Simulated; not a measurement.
# Bands, cutoff and cost in G0W0 for LaRhO3 (Pnma)

How do accuracy and time trade against each other in G0W0 on LaRhO3 (Pnma)?

Main program and level: unnamed code; G0W0 on LDA, plane waves, PAW.

## (1) Set-up

It takes space group Pnma (No. 62, orthorhombic). The conventional cell has a = 5.700 Å, b = 7.897 Å, c = 5.524 Å, α = 90.00°, β = 90.00°, γ = 90.00°. La has 8 O at 2.37 to 2.75 Å nearest. Rh has 6 O at 2.04 to 2.07 Å nearest. Nearest to O lie 2 Rh at 2.05 to 2.07 Å and 3 La at 2.40 to 2.75 Å. Nearest to O lie 2 Rh at 2.04 Å and 2 La at 2.37 to 2.48 Å. Farther neighbours and most contacts between anions are not listed.

The cell and positions come from the Crystallography Open Database and are kept as given unless a step says otherwise. Spin-orbit coupling is left out unless a step names it. The default PAW set here is soft_2. Its files were made with PBE.

## (2) 153 empty bands, screening to 42 eV

G0W0 replaces the xc potential by the self-energy, built once from these orbitals. Only a window of levels is corrected, while the sums run over the empty bands that the input names.

input.yaml reads:

```yaml
crystal:
  lattice:
    - [5.7005, 0.0, 0.0]
    - [0.0, 7.8968, 0.0]
    - [0.0, 0.0, 5.5242]
  atoms:
    - { symbol: La, position: [0.44296, 0.25, 0.51397] }
    - { symbol: La, position: [0.05704, 0.75, 0.01397] }
    - { symbol: La, position: [0.94296, 0.25, 0.98603] }
    - { symbol: La, position: [0.55704, 0.75, 0.48603] }
    - { symbol: Rh, position: [0.0, 0.0, 0.5] }
    - { symbol: Rh, position: [0.5, 0.0, 0.0] }
    - { symbol: Rh, position: [0.5, 0.5, 0.0] }
    - { symbol: Rh, position: [0.0, 0.5, 0.5] }
    - { symbol: O, position: [0.2022, 0.0475, 0.803] }
    - { symbol: O, position: [0.2978, 0.9525, 0.303] }
    - { symbol: O, position: [0.7022, 0.4525, 0.697] }
    - { symbol: O, position: [0.7978, 0.5475, 0.197] }
    - { symbol: O, position: [0.7978, 0.9525, 0.197] }
    - { symbol: O, position: [0.7022, 0.0475, 0.697] }
    - { symbol: O, position: [0.2978, 0.5475, 0.303] }
    - { symbol: O, position: [0.2022, 0.4525, 0.803] }
    - { symbol: O, position: [0.0204, 0.25, 0.4082] }
    - { symbol: O, position: [0.4796, 0.75, 0.9082] }
    - { symbol: O, position: [0.5204, 0.25, 0.0918] }
    - { symbol: O, position: [0.9796, 0.75, 0.5918] }
kpoints:
  mp_grid: { grid: [2, 2, 2] }
hamiltonian:
  xc: lda
scf:
  occupations: { method: fixed }
gw:
  n_empty_bands: 153
  ecut_chi: 42
  qp_bands: [v4, c4]
  qp_kpoints: band_edges
  screening: { model: contour_deformation }
```

On the command line:

```bash
$ dft run input.yaml --threads 24 --pin off --max-ram 82944MiB --backend cuda --events-out ev --progress --plain --runs-dir out --devices 1 --max-vram 78GiB
```

Numbers of over 12 decimals in the logs are rounded to 6 here.

What it wrote:

```text
GPUs: using 1 of 1 available (devices: 1).
Engine: dft, aarch64-unknown-linux-gnu
Pseudopotentials: kind: paw
Pseudopotential: La, paw, valence charge 11, recommended cutoff 420 eV (normal), La.paw
Pseudopotential: Rh, paw, valence charge 17, recommended cutoff 420 eV (normal), Rh.paw
Pseudopotential: O, paw, valence charge 6, recommended cutoff 420 eV (normal), O.paw
Functional definition: SPW92
  exchange = slater_x
  correlation = pw_c
[...]
Crystal: 20 atoms, lattice volume = 248.676 Å³
Basis set: ecut = 420 eV, 4875 PW (Γ)
Bands: 112, of which v1, the nominal top of the filled ones, is band 92 counted from 1 (91 counted from 0)
Symmetry: 8 space group operations
Space group: Pnma (ITA 62), of the structure as read, at distance tolerance 6.3e-5 Å
k-points: 8
Non-local potential: La, projectors of the file, l = 0: 3, l = 1: 2, l = 2: 2, l = 3: 3
Non-local potential: Rh, projectors of the file, l = 0: 3, l = 1: 2, l = 2: 2, l = 3: 1
Non-local potential: O, projectors of the file, l = 0: 2, l = 1: 2, l = 2: 1
PAW form: soft (Blöchl's): semilocal exchange-correlation on the pseudo side does not see the compensation charge
PAW frozen core: La, regenerated for the run's functional, and the local potential with it (the file was generated under x = pbe(κ = 0.804, μ = 0.219515), c = pbe(β = 0.066725))
PAW frozen core: Rh, regenerated for the run's functional, and the local potential with it (the file was generated under x = pbe(κ = 0.804, μ = 0.219515), c = pbe(β = 0.066725))
PAW frozen core: O, regenerated for the run's functional, and the local potential with it (the file was generated under x = pbe(κ = 0.804, μ = 0.219515), c = pbe(β = 0.066725))
PAW one-centre angular grid: La, 590 points (default); XC on 64 Gauss nodes
PAW one-centre angular grid: Rh, 590 points (default); XC on 64 Gauss nodes
PAW one-centre angular grid: O, 110 points (default); XC on 64 Gauss nodes
Initial density: superposition of atomic densities (neutral atoms: chi_scale 0, normalization atom), corrected by the library's trained network
Initial wavefunctions: pseudopotential atomic-orbital guess
[...]
Functional: x = slater, c = lda
SCF iter   1: F=—  HF=-56096.789886 eV  |F-HF|=—  |Δ(HF+E_count)|=         —  Δρ=1.88e-2  dr2=7.38e-1  ethr=1.77e-3  ⟨swp⟩=4.0  Hψ=2765  notcnv=0  defer=132
preconditioner: auto → Resta (q_TF=auto, 2.595 Å⁻¹)  ε∞=8.1  [insulator: Δε(μ)=0.567 eV  Ē_g=10.616 eV  n_scr=66 (ndim 8)  ℏωp=28.3 eV  f_vac=0.000  ε∞_Penn≈8.1]
SCF iter   2: F=—  HF=-56096.623259 eV  |F-HF|=—  |Δ(HF+E_count)|=   1.67e-1  Δρ=6.68e-3  dr2=6.69e-2  ethr=4.01e-4  ⟨swp⟩=2.5  Hψ=1631  notcnv=0  defer=130
SCF iter   3: F=—  HF=-56096.611223 eV  |F-HF|=—  |Δ(HF+E_count)|=   1.20e-2  Δρ=3.14e-3  dr2=1.42e-2  ethr=3.63e-5  ⟨swp⟩=2.1  Hψ=1229  notcnv=0  defer=140
SCF iter   4: F=—  HF=-56096.608345 eV  |F-HF|=—  |Δ(HF+E_count)|=   2.88e-3  Δρ=1.52e-3  dr2=4.16e-3  ethr=7.71e-6  ⟨swp⟩=2.0  Hψ=1482  notcnv=0  defer=140
SCF iter   5: F=—  HF=-56096.607339 eV  |F-HF|=—  |Δ(HF+E_count)|=   1.01e-3  Δρ=3.55e-4  dr2=2.97e-4  ethr=2.26e-6  ⟨swp⟩=2.0  Hψ=1250  notcnv=0  defer=140
SCF iter   6: F=—  HF=-56096.607291 eV  |F-HF|=—  |Δ(HF+E_count)|=   4.76e-5  Δρ=8.06e-5  dr2=1.68e-5  ethr=1.62e-7  ⟨swp⟩=2.0  Hψ=1405  notcnv=0  defer=117
SCF iter   7: F=—  HF=-56096.607290 eV  |F-HF|=—  |Δ(HF+E_count)|=   1.38e-6  Δρ=4.60e-5  dr2=4.50e-6  ethr=9.11e-9  ⟨swp⟩=2.0  Hψ=1425  notcnv=0  defer=113
SCF iter   8: F=—  HF=-56096.607289 eV  |F-HF|=—  |Δ(HF+E_count)|=   8.32e-7  Δρ=7.97e-6  dr2=1.49e-7  ethr=2.45e-9  ⟨swp⟩=2.1  Hψ=1202  notcnv=0  defer=113
SCF iter   9: F=-56096.607289 eV  HF=-56096.607289 eV  |F-HF|=2.80e-9  |Δ(HF+E_count)|=   1.15e-8  Δρ=1.37e-6  dr2=6.51e-9  ethr=5.43e-11  ⟨swp⟩=14.1  Hψ=3531  notcnv=0
SCF 1 converged in 9 iterations: F = -56096.607289 eV  dr2 = 6.51e-9
  greatest PAW one-centre occupation: 1.000 electrons in one spin orbital (limit 2), on the Rh atom at site 7 (counted from 0), in its partial waves of l = 0
[...]
NSCF: frozen V_eff on 8 k-points
[...]
SCF converged after 9 iterations
[...]
0    96     14.7096   -21.3379    -3.6637   -26.5776  0.6818    16.2908    16.2856  root
     1    89     13.0445   -29.5141     4.6936   -25.5620  0.6703    13.7572    13.7859  root
     1    90     13.0445   -29.5141     4.6936   -25.5620  0.6703    13.7572    13.7859  root
     1    91     13.4796   -29.8040     5.1111   -25.3374  0.6876    14.1067    14.1241  root
     1    92     13.4796   -29.8040     5.1111   -25.3374  0.6876    14.1067    14.1241  root
     1    93     14.4903   -21.7691    -3.2082   -26.4332  0.6982    16.0392    15.9463  root
     1    94     14.4903   -21.7691    -3.2082   -26.4332  0.6982    16.0392    15.9463  root
     1    95     15.5481   -20.6841    -4.1164   -26.4554  0.6502    17.0828    17.2031  root ?
     1    96     15.5481   -20.6841    -4.1164   -26.4554  0.6502    17.0828    17.2031  root ?
     2    89     13.3531   -29.7760     4.9033   -25.5422  0.6882    14.0046    14.0225  root
     2    90     13.3531   -29.7760     4.9033   -25.5422  0.6882    14.0046    14.0225  root
     2    91     13.4949   -29.9269     5.2550   -25.2952  0.6818    14.0986    14.1183  root
     2    92     13.4949   -29.9269     5.2550   -25.2952  0.6818    14.0986    14.1183  root
     2    93     14.2641   -23.2747    -1.9096   -26.5350  0.6947    15.6648    15.6149  root
     2    94     14.2641   -23.2747    -1.9096   -26.5350  0.6947    15.6648    15.6149  root
     2    95     14.9249   -20.6441    -3.9236   -26.1803  0.6785    16.5202    16.5377  root
     2    96     14.9249   -20.6441    -3.9236   -26.1803  0.6785    16.5202    16.5377  root
     3    89     12.9924   -29.5847     5.2040   -25.0313  0.6600    13.6188    13.6430  root
     3    90     12.9924   -29.5847     5.2040   -25.0313  0.6600    13.6188    13.6430  root
     3    91     13.1966   -29.2069     4.7970   -25.0678  0.6851    13.8366    13.8545  root
     3    92     13.1966   -29.2069     4.7970   -25.0678  0.6851    13.8366    13.8545  root
     3    93     15.4980   -20.3610    -4.2328   -26.3194  0.6568    17.0995    17.2237  root ?
     3    94     15.4980   -20.3610    -4.2328   -26.3194  0.6568    17.0995    17.2237  root ?
     3    95     15.5421   -20.6321    -4.0876   -26.3788  0.6560    17.0876    17.2012  root ?
     3    96     15.5421   -20.6321    -4.0876   -26.3788  0.6560    17.0876    17.2012  root ?
     4    89     13.0524   -29.6530     5.1550   -25.1358  0.6691    13.6673    13.6903  root
     4    90     13.0524   -29.6530     5.1550   -25.1358  0.6691    13.6673    13.6903  root
     4    91     13.4424   -30.1891     5.2439   -25.5779  0.6828    14.0571    14.0751  root
     4    92     13.4424   -30.1891     5.2439   -25.5779  0.6828    14.0571    14.0751  root
     4    93     14.4232   -21.5058    -3.3880   -26.3803  0.7014    16.0090    15.9095  root
[...]
7    89     13.3311   -29.8218     5.1835   -25.2707  0.6763    13.9422    13.9635  root
     7    90     13.3311   -29.8218     5.1835   -25.2707  0.6763    13.9422    13.9635  root
     7    91     13.3311   -29.8218     5.1835   -25.2707  0.6763    13.9422    13.9635  root
     7    92     13.3311   -29.8218     5.1835   -25.2707  0.6763    13.9422    13.9635  root
     7    93     14.5005   -21.3898    -3.4688   -26.3579  0.6935    16.0689    15.9998  root
     7    94     14.5005   -21.3898    -3.4688   -26.3579  0.6935    16.0689    15.9998  root
     7    95     14.5005   -21.3898    -3.4688   -26.3579  0.6935    16.0689    15.9998  root
     7    96     14.5005   -21.3898    -3.4688   -26.3579  0.6935    16.0689    15.9998  root
```

The job ended after 4.4 s (1 × NVIDIA GB200 (shared by 2 runs) with 24 threads of Arm Neoverse V2, shared host; peak memory 1.5 GiB; 13 s of CPU time).

Numbers from this step:

```
bands summed                                 : 245
RPA ε∞ on this mesh (eigenvalues)            : 7.606, 8.127, 8.656
plane waves in the screening matrix          : 147
q-points in the mesh                         : 8
G0W0 gap on the mesh                         : 1.154 eV
k of the valence top                         : 0, 0, 0
k of the conduction bottom                   : 0, 0, 0
starting gap on the mesh                     : 0.5396 eV
Z at the valence top                         : 0.6930
Z at the conduction bottom                   : 0.6953
least direct G0W0 gap on the computed points : 1.154 eV
```

The gap on the mesh goes from 0.54 eV to 1.15 eV, a correction of +0.61 eV. Between the two edge states, bare exchange in place of the xc potential would open the gap by 7.22 eV, and correlation takes back 6.61 eV.

## (3) 434 empty bands, screening to 84 eV

Bands and screening cutoff are moved together, since each hides the error of the other.

input.yaml: that of step 2 with these lines changed.

```diff
@@ -33,4 +33,4 @@
 gw:
-  n_empty_bands: 153
-  ecut_chi: 42
+  n_empty_bands: 434
+  ecut_chi: 84
   qp_bands: [v4, c4]
```

What it wrote:

```text
GPUs: using 1 of 1 available (devices: 1).
[...]
Crystal: 20 atoms, lattice volume = 248.676 Å³
Basis set: ecut = 420 eV, 4875 PW (Γ)
Bands: 112, of which v1, the nominal top of the filled ones, is band 92 counted from 1 (91 counted from 0)
Symmetry: 8 space group operations
[...]
k-points: 8
[...]
SCF iter   1: F=—  HF=-56096.789886 eV  |F-HF|=—  |Δ(HF+E_count)|=         —  Δρ=1.88e-2  dr2=7.38e-1  ethr=1.77e-3  ⟨swp⟩=4.0  Hψ=2765  notcnv=0  defer=132
[...]
SCF iter   9: F=-56096.607289 eV  HF=-56096.607289 eV  |F-HF|=2.80e-9  |Δ(HF+E_count)|=   1.15e-8  Δρ=1.37e-6  dr2=6.51e-9  ethr=5.43e-11  ⟨swp⟩=14.1  Hψ=3531  notcnv=0
SCF 1 converged in 9 iterations: F = -56096.607289 eV  dr2 = 6.51e-9
[...]
NSCF: frozen V_eff on 8 k-points
[...]
SCF converged after 9 iterations
[...]
0    96     14.7096   -21.3379    -4.1304   -26.5776  0.6759    15.8684    15.8189  root
     1    89     13.0445   -29.5141     4.3748   -25.5620  0.6628    13.4561    13.4671  root
     1    90     13.0445   -29.5141     4.3748   -25.5620  0.6628    13.4561    13.4671  root
     1    91     13.4796   -29.8040     4.8236   -25.3374  0.6811    13.8306    13.8366  root
     1    92     13.4796   -29.8040     4.8236   -25.3374  0.6811    13.8306    13.8366  root
     1    93     14.4903   -21.7691    -3.6088   -26.4332  0.6919    15.6207    15.5457  root
     1    94     14.4903   -21.7691    -3.6088   -26.4332  0.6919    15.6207    15.5457  root
     1    95     15.5481   -20.6841    -4.5999   -26.4554  0.6498    16.6791    16.7196  root
[...]
7    93     14.5005   -21.3898    -3.8723   -26.3579  0.6868    15.6501    15.5962  root
     7    94     14.5005   -21.3898    -3.8723   -26.3579  0.6868    15.6501    15.5962  root
     7    95     14.5005   -21.3898    -3.8723   -26.3579  0.6868    15.6501    15.5962  root
     7    96     14.5005   -21.3898    -3.8723   -26.3579  0.6868    15.6501    15.5962  root
```

Run time: 7.1 s. Hardware: 1 × NVIDIA GB200 (shared by 2 runs) with 24 threads; peak memory 2 GiB.

This step gave:

```yaml
bands_summed: 526
rpa_eps_infinity_on_this_mesh_eigenvalues: 7.591, 8.105, 8.641
plane_waves_in_the_screening_matrix: 431
q_points_in_the_mesh: 8
g0w0_gap_on_the_mesh: 1.097 eV
k_of_the_valence_top: 0, 0, 0
k_of_the_conduction_bottom: 0, 0, 0
starting_gap_on_the_mesh: 0.5396 eV
z_at_the_valence_top: 0.6872
z_at_the_conduction_bottom: 0.6874
least_direct_g0w0_gap_on_the_computed_points: 1.097 eV
```

Against the run with 2×2×2 mesh, 153 empty bands, screening to 42 eV, the gap moves by −0.06 eV.

## (4) 935 empty bands, screening to 140 eV

input.yaml: that of step 3 with these lines changed.

```diff
@@ -33,4 +33,4 @@
 gw:
-  n_empty_bands: 434
-  ecut_chi: 84
+  n_empty_bands: 935
+  ecut_chi: 140.0
   qp_bands: [v4, c4]
```

What it wrote:

```text
GPUs: using 1 of 1 available (devices: 1).
[...]
Crystal: 20 atoms, lattice volume = 248.676 Å³
Basis set: ecut = 420 eV, 4875 PW (Γ)
Bands: 112, of which v1, the nominal top of the filled ones, is band 92 counted from 1 (91 counted from 0)
Symmetry: 8 space group operations
[...]
k-points: 8
[...]
1    94     14.4903   -21.7691    -3.8426   -26.4332  0.6843    15.3573    15.3119  root
     1    95     15.5481   -20.6841    -4.8854   -26.4554  0.6375    16.3909    16.4340  root
[...]
7    93     14.5005   -21.3898    -4.1149   -26.3579  0.6787    15.3862    15.3537  root
     7    94     14.5005   -21.3898    -4.1149   -26.3579  0.6787    15.3862    15.3537  root
     7    95     14.5005   -21.3898    -4.1149   -26.3579  0.6787    15.3862    15.3537  root
     7    96     14.5005   -21.3898    -4.1149   -26.3579  0.6787    15.3862    15.3537  root
[key lines of the parts left out:]
SCF converged after 9 iterations
```

Wall time 15 s (1 × NVIDIA GB200 (shared by 2 runs) with 24 threads); peak memory 3.2 GiB.

This step gave:

| Property | Result |
| --- | --- |
| bands summed | 1027 |
| RPA ε∞ on this mesh (eigenvalues) | 7.465, 7.989, 8.518 |
| plane waves in the screening matrix | 943 |
| G0W0 gap on the mesh | 1.117 eV |
| k of the valence top | 0, 0, 0 |
| k of the conduction bottom | 0, 0, 0 |
| starting gap on the mesh | 0.5396 eV |
| least direct G0W0 gap on the computed points | 1.117 eV |

Against the run with 2×2×2 mesh, 434 empty bands, screening to 84 eV, the gap moves by +0.02 eV.

[end of part 1 of 2]

[Paths, hosts, dates, memory and timing lines, banners, echoed tables and standing remarks are left out of the program output.]

[Logs are printed without paths, hosts, clocks, repeated set-up lines and the standing remarks that a program may print on its own settings, such as how far it seeks lower states.]

[Runs of the session that timed out or met a known fault of the program may be left out.]

[Cells called generated may have been cut or substituted from an entry of the Crystallography Open Database or the Materials Project.]

[Hosts, paths, dates, database ids (printed as entryN), source tags and the programs' standing remarks are cut or masked in the printed files.]
